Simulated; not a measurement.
# How well the gap of CsPbI2Br (P4/mmm) can be computed, part 2 of 3

Wanted: the gap of CsPbI2Br (P4/mmm) by functionals, hybrids and G0W0, carried to the basis limit, with what remains uncertain.

Density functionals, hybrids, G0W0, plane waves, PAW. Known limits of the many-body steps: not at the basis limit; no spin-orbit coupling; coarse k mesh.

So far. Step 5 (PBE+SOC): The gap by band count is 0.28 eV. The coupling has all but closed it or inverted the bands, so the difference from PBE may be no measure of the shift. Step 6 (r2SCAN): The gap stands +0.32 eV against PBE.

In doubt: the program warns that the response may not be converged on this k-mesh (step 9), which bears on dielectric and field responses.

### Step 7. HSE06

HSE06 mixes in a quarter of exact exchange at short range. Exchange couples all pairs of k points, which makes a full band path dear, so levels are read on the mesh and at chosen points.

This step: DFT, HSE06, plane waves, PAW; PAW set soft_1.

File input.yaml:

```yaml
crystal:
  lattice:
    - [6.375296, 0.0, 0.0]
    - [0.0, 6.375296, 0.0]
    - [0.0, 0.0, 5.96222]
  atoms:
    - { symbol: Cs, position: [0.5, 0.5, 0.5] }
    - { symbol: Pb, position: [0.0, 0.0, 0.0] }
    - { symbol: I, position: [0.0, 0.5, 0.0] }
    - { symbol: I, position: [0.5, 0.0, 0.0] }
    - { symbol: Br, position: [0.0, 0.0, 0.5] }
kpoints:
  mp_grid: { grid: [2, 2, 4] }
  band_path:
    path:
      - [0.0, 0.0, 0.0]
      - [0.0, 0.5, 0.0]
      - [0.5, 0.5, 0.0]
      - [0.0, 0.0, 0.5]
      - [0.0, 0.5, 0.5]
      - [0.5, 0.5, 0.5]
    npoints: 1
hamiltonian:
  xc: hse06
  pseudopotentials: { kind: paw, paw: { folder: soft_1 } }
scf:
  occupations: { method: fixed }
  n_extra_bands: 5
output:
  eigenvalues: true
```

Started as:

```
dft run input.yaml --threads 2 --pin off --max-ram 92160MiB --backend cuda --events-out ev --progress --plain --runs-dir out --devices 1 --max-vram 13GiB
```

Numbers of over 12 decimals in the logs are rounded to 6 here.

Log:

```text
[...]
GPUs: using 1 of 1 available (devices: 1).
[...]
davidson cushion auto → on  (no smearing: the cushion is to keep the highest requested band from converging to the state above it; pin scf.eigensolver.cushion to override)
[...]
GPU FFT provider: cuFFT
GPU libraries: cuBLAS 13.8.2, cuFFT 12.4.0, cuSOLVER 12.3.4
Crystal: 5 atoms, lattice volume = 242.331 Å³
Basis set: ecut = 420 eV, 4695 PW (Γ)
[...]
E sigma→0 (E₀):  -35413.979012 eV
Fermi energy:    3.239026 eV
[...]
--- Band table (eV; the first three rows and the last of 9) ---
  k-point 0: bands = [... 28 lower, 1.6947, 1.7226, 1.7627, 1.7627, 7.1223, 8.0096, 8.4318, 8.5979, ... 1 higher]
  k-point 1: bands = [... 28 lower, 1.5772, 1.6191, 1.7234, 1.7234, 7.7566, 8.1370, 8.4639, 8.8355, ... 1 higher]
  k-point 2: bands = [... 28 lower, 1.5219, 1.6853, 1.6853, 1.8248, 6.4003, 8.8718, 8.9191, 9.2664, ... 1 higher]
  k-point 8: bands = [... 28 lower, 1.9660, 1.9660, 2.2158, 3.2390, 5.3040, 5.3040, 5.4518, 8.1606, ... 1 higher]
[key lines of the parts left out:]
Free energy (F): -35413.979012 eV
```

Run time: 24 s. Hardware: 1 × NVIDIA H100 80GB HBM3 (shared by 6 runs) with 2 threads of AMD EPYC 7R13 (Zen 3), shared host; peak memory 1.3 GiB.

Numbers from this step:

- gap: 2.065 eV
- valence top at: A
- conduction bottom at: A
- least direct gap: 2.065 eV

The gap stands +0.59 eV against PBE.

### Step 8. PBE0

PBE0 differs from HSE06 by long-range exchange, so the pair shows what that tail is worth.

This step: DFT, PBE0, plane waves, PAW; PAW set soft_1.

Edit input.yaml of step 7 so:

```diff
@@ -23,3 +23,3 @@
 hamiltonian:
-  xc: hse06
+  xc: pbe0
   pseudopotentials: { kind: paw, paw: { folder: soft_1 } }
@@ -30 +30,5 @@
   eigenvalues: true
+  write_density: true
+  write_potential: true
+  elf: true
+  volumetric_format: npy
```

Log:

```text
[...]
GPUs: using 1 of 1 available (devices: 1).
[...]
GPU FFT provider: cuFFT
GPU libraries: cuBLAS 13.8.2, cuFFT 12.4.0, cuSOLVER 12.3.4
Crystal: 5 atoms, lattice volume = 242.331 Å³
Basis set: ecut = 420 eV, 4695 PW (Γ)
Bands: 37, of which v1, the nominal top of the filled ones, is band 32 counted from 1 (31 counted from 0)
Symmetry: 16 space group operations
[...]
k-points: 9 of 16
[...]
E sigma→0 (E₀):  -35408.088367 eV
Fermi energy:    2.895671 eV
[...]
--- Band table (eV; the first three rows and the last of 9) ---
  k-point 0: bands = [... 28 lower, 1.3128, 1.3405, 1.3861, 1.3861, 7.4530, 8.3526, 8.7799, 8.9416, ... 1 higher]
  k-point 1: bands = [... 28 lower, 1.1973, 1.2335, 1.3454, 1.3454, 8.0949, 8.4914, 8.8133, 9.1808, ... 1 higher]
  k-point 2: bands = [... 28 lower, 1.1331, 1.3061, 1.3061, 1.4747, 6.7271, 9.2079, 9.2788, 9.6347, ... 1 higher]
  k-point 8: bands = [... 28 lower, 1.5900, 1.5900, 1.8448, 2.8957, 5.6302, 5.6302, 5.7599, 8.5053, ... 1 higher]
[key lines of the parts left out:]
Free energy (F): -35408.088367 eV
```

It took 21 s on 1 × NVIDIA H100 80GB HBM3 (shared by 6 runs) with 2 threads; peak memory 1.3 GiB.

This step gave:

```yaml
gap: 2.735 eV
valence_top_at: A
conduction_bottom_at: A
least_direct_gap: 2.735 eV
```

The gap stands +1.26 eV against PBE.

### Step 9. Dielectric tensor

ε∞ sets how strongly the crystal screens. Perturbation theory gives it with local fields and without a sum over empty bands.

This step: dielectric response by perturbation theory, PBE, plane waves, PAW; PAW set soft_1.

File input.yaml:

```yaml
crystal:
  lattice:
    - [6.375296, 0.0, 0.0]
    - [0.0, 6.375296, 0.0]
    - [0.0, 0.0, 5.96222]
  atoms:
    - { symbol: Cs, position: [0.5, 0.5, 0.5] }
    - { symbol: Pb, position: [0.0, 0.0, 0.0] }
    - { symbol: I, position: [0.0, 0.5, 0.0] }
    - { symbol: I, position: [0.5, 0.0, 0.0] }
    - { symbol: Br, position: [0.0, 0.0, 0.5] }
kpoints:
  mp_grid: { grid: [4, 4, 4] }
hamiltonian:
  xc: pbe
  pseudopotentials: { kind: paw, paw: { folder: soft_1 } }
scf:
  occupations: { method: fixed }
dielectric: {}
```

Log:

```text
GPUs: using 1 of 1 available (devices: 1).
[...]
GPU FFT provider: cuFFT
GPU libraries: cuBLAS 13.8.2, cuFFT 12.4.0, cuSOLVER 12.3.4
Crystal: 5 atoms, lattice volume = 242.331 Å³
Basis set: ecut = 420 eV, 4695 PW (Γ), exchange–correlation on 90×90×80 points (8 copies of the dense FFT grid, shifted against one another)
Bands: 39, of which v1, the nominal top of the filled ones, is band 32 counted from 1 (31 counted from 0)
Symmetry: 16 space group operations
k-points: 30 of 64 (irreducible under 2 space group operations, time reversal used)
[...]
GPU buffer pool allocated for 81000 grid points (all kernels)
[...]
SCF iter   1: F=—  HF=-35395.666256 eV  |F-HF|=—  |Δ(HF+E_count)|=         —  Δρ=1.90e-2  dr2=2.42e0  ethr=3.10e-3  ⟨swp⟩=5.4  Hψ=4393  notcnv=0  defer=134
[...]
SCF iter  11: F=-35394.494225 eV  HF=-35394.494225 eV  |F-HF|=2.91e-11  |Δ(HF+E_count)|=  5.38e-10  Δρ=6.64e-8  dr2=1.30e-11  ethr=1.00e-12  ⟨swp⟩=15.2  Hψ=5830  notcnv=0
SCF 1 converged in 11 iterations: F = -35394.494225 eV  dr2 = 1.30e-11
[...]
the response reads at least the filled bands of the reference SCF and the lowest empty band at each k-point, and that SCF's band table does not vouch for those bands. The notice of the band table in this run's record says why
[...]
SCF converged after 11 iterations
Free energy (F): -35394.494225 eV
[...]
Internal energy: -35394.494225 eV  (E = F + TS)
E sigma→0 (E₀):  -35394.494225 eV
Fermi energy:    3.690507 eV
[...]
--- Band table (eV; the first three rows and the last of 30) ---
  k-point 0: bands = [... 28 lower, 2.3744, 2.3881, 2.4144, 2.4144, 6.8355, 7.7223, 8.1266, 8.3196, ... 3 higher]
  k-point 1: bands = [... 28 lower, 2.2603, 2.2861, 2.3720, 2.3720, 7.4549, 7.8591, 8.1637, 8.5445, ... 3 higher]
  k-point 2: bands = [... 28 lower, 2.1913, 2.3320, 2.3320, 2.5231, 6.2435, 8.5648, 8.5773, 8.8795, ... 3 higher]
  k-point 29: bands = [... 28 lower, 2.6860, 2.6860, 2.8302, 3.6905, 5.1607, 5.1607, 5.3402, 7.8631, ... 3 higher]
--- Dielectric response (ions clamped): 3 representative field directions + reference, inside a basis on a mesh of 512 k-points (Σ response iterations 15) ---
  ε∞ (high-frequency dielectric tensor):
        5.549954     0.000000     0.000000
        0.000000     5.549954     0.000000
        0.000000     0.000000     4.578555
  Born effective charges Z* (e; rows j = field, columns β = displacement):
    site 0:
         1.33151   -0.00000   -0.00000
         0.00000    1.33151    0.00000
         0.00000   -0.00000    1.39357
    site 1:
         4.67839    0.00000    0.00000
         0.00000    4.67839    0.00000
[...]
site 2:
[...]
site 3:
[...]
-0.00000   -0.00000   -0.69635
    site 4:
        -0.75908   -0.00000   -0.00000
         0.00000   -0.75908   -0.00000
        -0.00000   -0.00000   -4.38710
  Z* charge neutrality: 1.399e-2 e pre-enforcement
  solved inside a basis spanned on kpoints, on 8×8×8 k-points transformed towards the longest dipole, which do not settle them: ε∞ is read to err by 9.0e-2, Z* by 2.6e-1 e (field_mesh: kpoints solves on kpoints); Z* is corrected for what the basis lacks
```

The job ended after 36 s (1 × NVIDIA H100 80GB HBM3 (shared by 6 runs) with 2 threads; peak memory 2.4 GiB).

Numbers from this step:

* stated error of ε∞: 0.09

One over ε∞ averages 0.19, somewhat under the quarter of exact exchange in PBE0.

High-frequency dielectric tensor:

```
5.55 0.00 0.00
0.00 5.55 0.00
0.00 0.00 4.58
```

### Step 10. G0W0, 4×4×4 mesh, 166 empty bands, screening to 45 eV, PAW set soft_1 files

G0W0 replaces the xc potential by the self-energy, built once from these orbitals. Only a window of levels is corrected, while the sums run over the empty bands that the input names. This step takes PAW set soft_1 files.

This step: G0W0 on PBE, plane waves, PAW; PAW set soft_1.

Edit input.yaml of step 9 so:

```diff
@@ -18,2 +18,7 @@
   occupations: { method: fixed }
-dielectric: {}
+gw:
+  n_empty_bands: 166
+  ecut_chi: 45
+  qp_bands: [v2, c2]
+  qp_kpoints: band_edges
+  screening: { model: contour_deformation }
```

Log:

```text
GPUs: using 1 of 1 available (devices: 1).
[...]
GPU FFT provider: cuFFT
GPU libraries: cuBLAS 13.8.2, cuFFT 12.4.0, cuSOLVER 12.3.4
Crystal: 5 atoms, lattice volume = 242.331 Å³
Basis set: ecut = 420 eV, 4695 PW (Γ)
Bands: 39, of which v1, the nominal top of the filled ones, is band 32 counted from 1 (31 counted from 0)
Symmetry: 16 space group operations
[...]
k-points: 18 of 64
[...]
7    34      7.4407    -9.2156    -3.3353   -13.2874  0.7515     8.1998     8.1772  root
[...]
17    31      2.8301   -17.3351     2.4308   -14.3177  0.7495     2.2332     2.2436  root
    17    32      3.6904   -17.6692     1.2758   -16.3098  0.7727     3.6067     3.6069  root
    17    33      5.1606    -8.2088    -2.8022   -11.5958  0.7813     5.7530     5.7454  root
    17    34      5.1606    -8.2088    -2.8022   -11.5958  0.7813     5.7530     5.7454  root
[key lines of the parts left out:]
SCF converged after 8 iterations
Free energy (F): -35394.494324 eV
Fermi energy:    3.690427 eV
```

Run time: 32 s. Hardware: 1 × NVIDIA H100 80GB HBM3 (shared by 6 runs) with 2 threads; peak memory 1.5 GiB.

This step gave:

* bands summed: 198
* RPA ε∞ on this mesh (eigenvalues): 5.229, 6.880, 6.880
* plane waves in the screening matrix: 163
* G0W0 gap on the mesh: 2.139 eV
* k of the valence top: -0.5, -0.5, -0.5
* k of the conduction bottom: -0.5, -0.5, -0.5
* starting gap on the mesh: 1.470 eV
* least direct G0W0 gap on the computed points: 2.139 eV

The gap on the mesh goes from 1.47 eV to 2.14 eV, a correction of +0.67 eV. Between the two edge states, bare exchange in place of the xc potential would open the gap by 4.75 eV, and correlation takes back 4.08 eV.

### Step 11. G0W0, 4×4×4 mesh, 469 empty bands, screening to 90 eV, PAW set soft_1 files

Another rung: the empty bands reach about as high as the screening cutoff, so the two stay in balance.

Edit input.yaml of step 10 so:

```diff
@@ -19,4 +19,4 @@
 gw:
-  n_empty_bands: 166
-  ecut_chi: 45
+  n_empty_bands: 469
+  ecut_chi: 90
   qp_bands: [v2, c2]
```

Log:

```text
GPUs: using 1 of 1 available (devices: 1).
[...]
GPU FFT provider: cuFFT
GPU libraries: cuBLAS 13.8.2, cuFFT 12.4.0, cuSOLVER 12.3.4
Crystal: 5 atoms, lattice volume = 242.331 Å³
Basis set: ecut = 420 eV, 4695 PW (Γ)
Bands: 39, of which v1, the nominal top of the filled ones, is band 32 counted from 1 (31 counted from 0)
Symmetry: 16 space group operations
[...]
k-points: 18 of 64
[...]
8    34      5.8372    -8.5765    -3.2752   -12.2127  0.7735     6.2012     6.1982  root
[...]
17    31      2.8301   -17.3351     2.0754   -14.3177  0.7443     1.8585     1.8882  root
    17    32      3.6904   -17.6692     0.8315   -16.3098  0.7666     3.1564     3.1625  root
    17    33      5.1606    -8.2088    -3.0840   -11.5958  0.7797     5.4655     5.4636  root
    17    34      5.1606    -8.2088    -3.0840   -11.5958  0.7797     5.4655     5.4636  root
[key lines of the parts left out:]
SCF converged after 8 iterations
Free energy (F): -35394.494324 eV
Fermi energy:    3.690427 eV
```

The job ended after 53 s (1 × NVIDIA H100 80GB HBM3 (shared by 6 runs) with 2 threads; peak memory 2.6 GiB; 86 s of CPU time).

This step gave:

| Quantity | Value |
| --- | --- |
| bands summed | 501 |
| RPA ε∞ on this mesh (eigenvalues) | 5.177, 6.860, 6.860 |
| plane waves in the screening matrix | 461 |
| G0W0 gap on the mesh | 2.301 eV |
| k of the valence top | -0.5, -0.5, -0.5 |
| k of the conduction bottom | -0.5, -0.5, -0.5 |
| starting gap on the mesh | 1.470 eV |
| least direct G0W0 gap on the computed points | 2.301 eV |

Against the run with 4×4×4 mesh, 166 empty bands, screening to 45 eV, PAW set soft_1 files, the gap moves by +0.16 eV.

### Step 12. G0W0, 4×4×4 mesh, 1010 empty bands, screening to 150 eV, PAW set soft_1 files

Edit input.yaml of step 11 so:

```diff
@@ -19,4 +19,4 @@
 gw:
-  n_empty_bands: 469
-  ecut_chi: 90
+  n_empty_bands: 1010
+  ecut_chi: 150.0
   qp_bands: [v2, c2]
```

Log:

```text
GPUs: using 1 of 1 available (devices: 1).
[...]
GPU FFT provider: cuFFT
GPU libraries: cuBLAS 13.8.2, cuFFT 12.4.0, cuSOLVER 12.3.4
Crystal: 5 atoms, lattice volume = 242.331 Å³
Basis set: ecut = 420 eV, 4695 PW (Γ)
Bands: 39, of which v1, the nominal top of the filled ones, is band 32 counted from 1 (31 counted from 0)
Symmetry: 16 space group operations
[...]
k-points: 18 of 64
[...]
GPU buffer pool allocated for 81000 grid points (all kernels)
[...]
SCF iter   1: F=—  HF=-35395.667878 eV  |F-HF|=—  |Δ(HF+E_count)|=         —  Δρ=1.89e-2  dr2=2.42e0  ethr=3.10e-3  ⟨swp⟩=5.5  Hψ=2572  notcnv=0  defer=73
[...]
SCF iter   8: F=-35394.494324 eV  HF=-35394.494323 eV  |F-HF|=7.03e-8  |Δ(HF+E_count)|=   1.52e-6  Δρ=4.81e-6  dr2=6.59e-8  ethr=1.56e-10  ⟨swp⟩=13.9  Hψ=4188  notcnv=0
SCF 1 converged in 8 iterations: F = -35394.494324 eV  dr2 = 6.59e-8
[...]
G₀W₀ screening: q 1/18
[... further progress lines ...]
SCF converged after 8 iterations
Free energy (F): -35394.494324 eV
[...]
Internal energy: -35394.494324 eV  (E = F + TS)
E sigma→0 (E₀):  -35394.494324 eV
Fermi energy:    3.690427 eV
[...]
--- Band table (eV; the first three rows and the last of 18) ---
  k-point 0: bands = [... 28 lower, 2.3743, 2.3880, 2.4144, 2.4144, 6.8355, 7.7222, 8.1266, 8.3196, ... 3 higher]
  k-point 1: bands = [... 28 lower, 2.2603, 2.2860, 2.3719, 2.3719, 7.4548, 7.8590, 8.1637, 8.5445, ... 3 higher]
  k-point 2: bands = [... 28 lower, 2.1912, 2.3319, 2.3319, 2.5231, 6.2434, 8.5647, 8.5772, 8.8794, ... 3 higher]
  k-point 17: bands = [... 28 lower, 2.6859, 2.6859, 2.8301, 3.6904, 5.1606, 5.1606, 5.3401, 7.8631, ... 3 higher]
[...]
0    31      2.4144   -17.1440     2.0338   -13.9987  0.7369     1.2553     1.3029  root
     0    32      2.4144   -17.1440     2.0338   -13.9987  0.7369     1.2553     1.3029  root
     0    33      6.8355    -3.5747    -3.2363    -6.9382  0.8128     6.9630     6.9627  root
     0    34      7.7222    -3.2001    -3.2164    -6.6509  0.8096     7.9578     7.9566  root
     8    31      2.6603   -18.2172     2.2422   -14.8291  0.7354     1.4646     1.5144  root
     8    32      3.1932   -17.9397     0.9729   -16.1116  0.7567     2.3185     2.3380  root
     8    33      5.5786    -8.6948    -3.2998   -12.1726  0.7733     5.7572     5.7566  root
     8    34      5.8372    -8.5765    -3.4210   -12.2127  0.7729     6.0535     6.0525  root
    13    31      2.6002   -17.3289     2.0556   -14.1361  0.7386     1.4136     1.4629  root
    13    32      2.8949   -17.1149     1.0173   -15.2238  0.7553     1.9995     2.0211  root
    13    33      5.5923    -8.8457    -3.2769   -12.2986  0.7727     5.7689     5.7683  root
    13    34      7.0734    -9.1381    -3.7063   -13.0650  0.7516     7.2956     7.2940  root
    14    31      2.6725   -18.2093     2.2285   -14.8355  0.7358     1.4776     1.5272  root
    14    32      3.2723   -17.7519     0.8551   -16.0624  0.7584     2.4199     2.4379  root
    14    33      5.3841    -8.5622    -3.2473   -11.9750  0.7758     5.5502     5.5497  root
    14    34      5.5962    -8.3156    -3.3412   -11.8545  0.7766     5.7948     5.7940  root
    15    31      2.8067   -17.2681     1.9057   -14.2424  0.7431     1.6411     1.6866  root
    15    32      3.1895   -17.1169     0.8154   -15.4444  0.7607     2.3131     2.3324  root
    15    33      5.6016    -8.8528    -3.2728   -12.3046  0.7724     5.7814     5.7807  root
    15    34      5.6016    -8.8528    -3.2728   -12.3046  0.7724     5.7814     5.7807  root
    16    31      2.8184   -17.3013     1.9018   -14.2796  0.7432     1.6532     1.6985  root
    16    32      3.2890   -17.0605     0.7103   -15.5145  0.7622     2.4355     2.4533  root
    16    33      5.3913    -8.6339    -3.2321   -12.0324  0.7754     5.5582     5.5577  root
    16    34      5.3913    -8.6339    -3.2321   -12.0324  0.7754     5.5582     5.5577  root
    17    31      2.8301   -17.3351     1.8977   -14.3177  0.7433     1.6653     1.7105  root
    17    32      3.6904   -17.6692     0.5563   -16.3098  0.7649     2.8720     2.8873  root
    17    33      5.1606    -8.2088    -3.2247   -11.5958  0.7791     5.3234     5.3228  root
    17    34      5.1606    -8.2088    -3.2247   -11.5958  0.7791     5.3234     5.3228  root
```

Wall time 2.8 min (1 × NVIDIA H100 80GB HBM3 (shared by 6 runs) with 2 threads); peak memory 6 GiB; 4.9 min of CPU time.

Numbers from this step:

| Item | Value |
| --- | --- |
| bands summed | 1042 |
| RPA ε∞ on this mesh (eigenvalues) | 5.172, 6.853, 6.853 |
| plane waves in the screening matrix | 995 |
| q-points in the mesh | 64 |
| G0W0 gap on the mesh | 2.436 eV |
| k of the valence top | -0.5, -0.5, -0.5 |
| k of the conduction bottom | -0.5, -0.5, -0.5 |
| starting gap on the mesh | 1.470 eV |
| Z at the valence top | 0.7649 |
| Z at the conduction bottom | 0.7791 |
| least direct G0W0 gap on the computed points | 2.436 eV |

Against the run with 4×4×4 mesh, 469 empty bands, screening to 90 eV, PAW set soft_1 files, the gap moves by +0.13 eV.

Limits: finite bands, cutoff and mesh; no spin-orbit coupling. v1 is the top filled band, c1 the lowest empty one. Levels before and after the correction, in eV, zero at the valence-band top of each column:

```csv
,conduction bottom,valence top
Kohn-Sham,1.47,0.00
G0W0,2.44,0.00
```

```csv
,level,occupation,energy (eV)
Kohn-Sham,(-0.5 -0.5 -0.5) v2,2,-0.860
Kohn-Sham,(-0.5 -0.5 -0.5) v1,2,0.000
Kohn-Sham,(-0.5 -0.5 -0.5) c1-c2,0,1.470
G0W0,(-0.5 -0.5 -0.5) v2,2,-1.177
G0W0,(-0.5 -0.5 -0.5) v1,2,0.000
G0W0,(-0.5 -0.5 -0.5) c1-c2,0,2.436
```

How the two edges are built up, in eV (the quasiparticle level is the starting level plus Σx plus Σc less Vxc):

```csv
run,edge,start,Σx,Σc,Vxc,Z,QP
198 bands,valence top,3.69,-17.67,1.28,-16.31,0.77,3.61
198 bands,conduction bottom,5.16,-8.21,-2.80,-11.60,0.78,5.75
501 bands,valence top,3.69,-17.67,0.83,-16.31,0.77,3.16
501 bands,conduction bottom,5.16,-8.21,-3.08,-11.60,0.78,5.46
1042 bands,valence top,3.69,-17.67,0.56,-16.31,0.76,2.89
1042 bands,conduction bottom,5.16,-8.21,-3.22,-11.60,0.78,5.32
```

(Part 2 of 3 ends here.)

[Paths, hosts, dates, memory and timing lines, banners, echoed tables and standing remarks are left out of the program output.]

[Logs are printed without paths, hosts, clocks, repeated set-up lines and the standing remarks that a program may print on its own settings, such as how far it seeks lower states.]

[Runs of the session that timed out or met a known fault of the program may be left out.]

[Cells called generated may have been cut or substituted from an entry of the Crystallography Open Database or the Materials Project.]

[Hosts, paths, dates, database ids (printed as entryN), source tags and the programs' standing remarks are cut or masked in the printed files.]
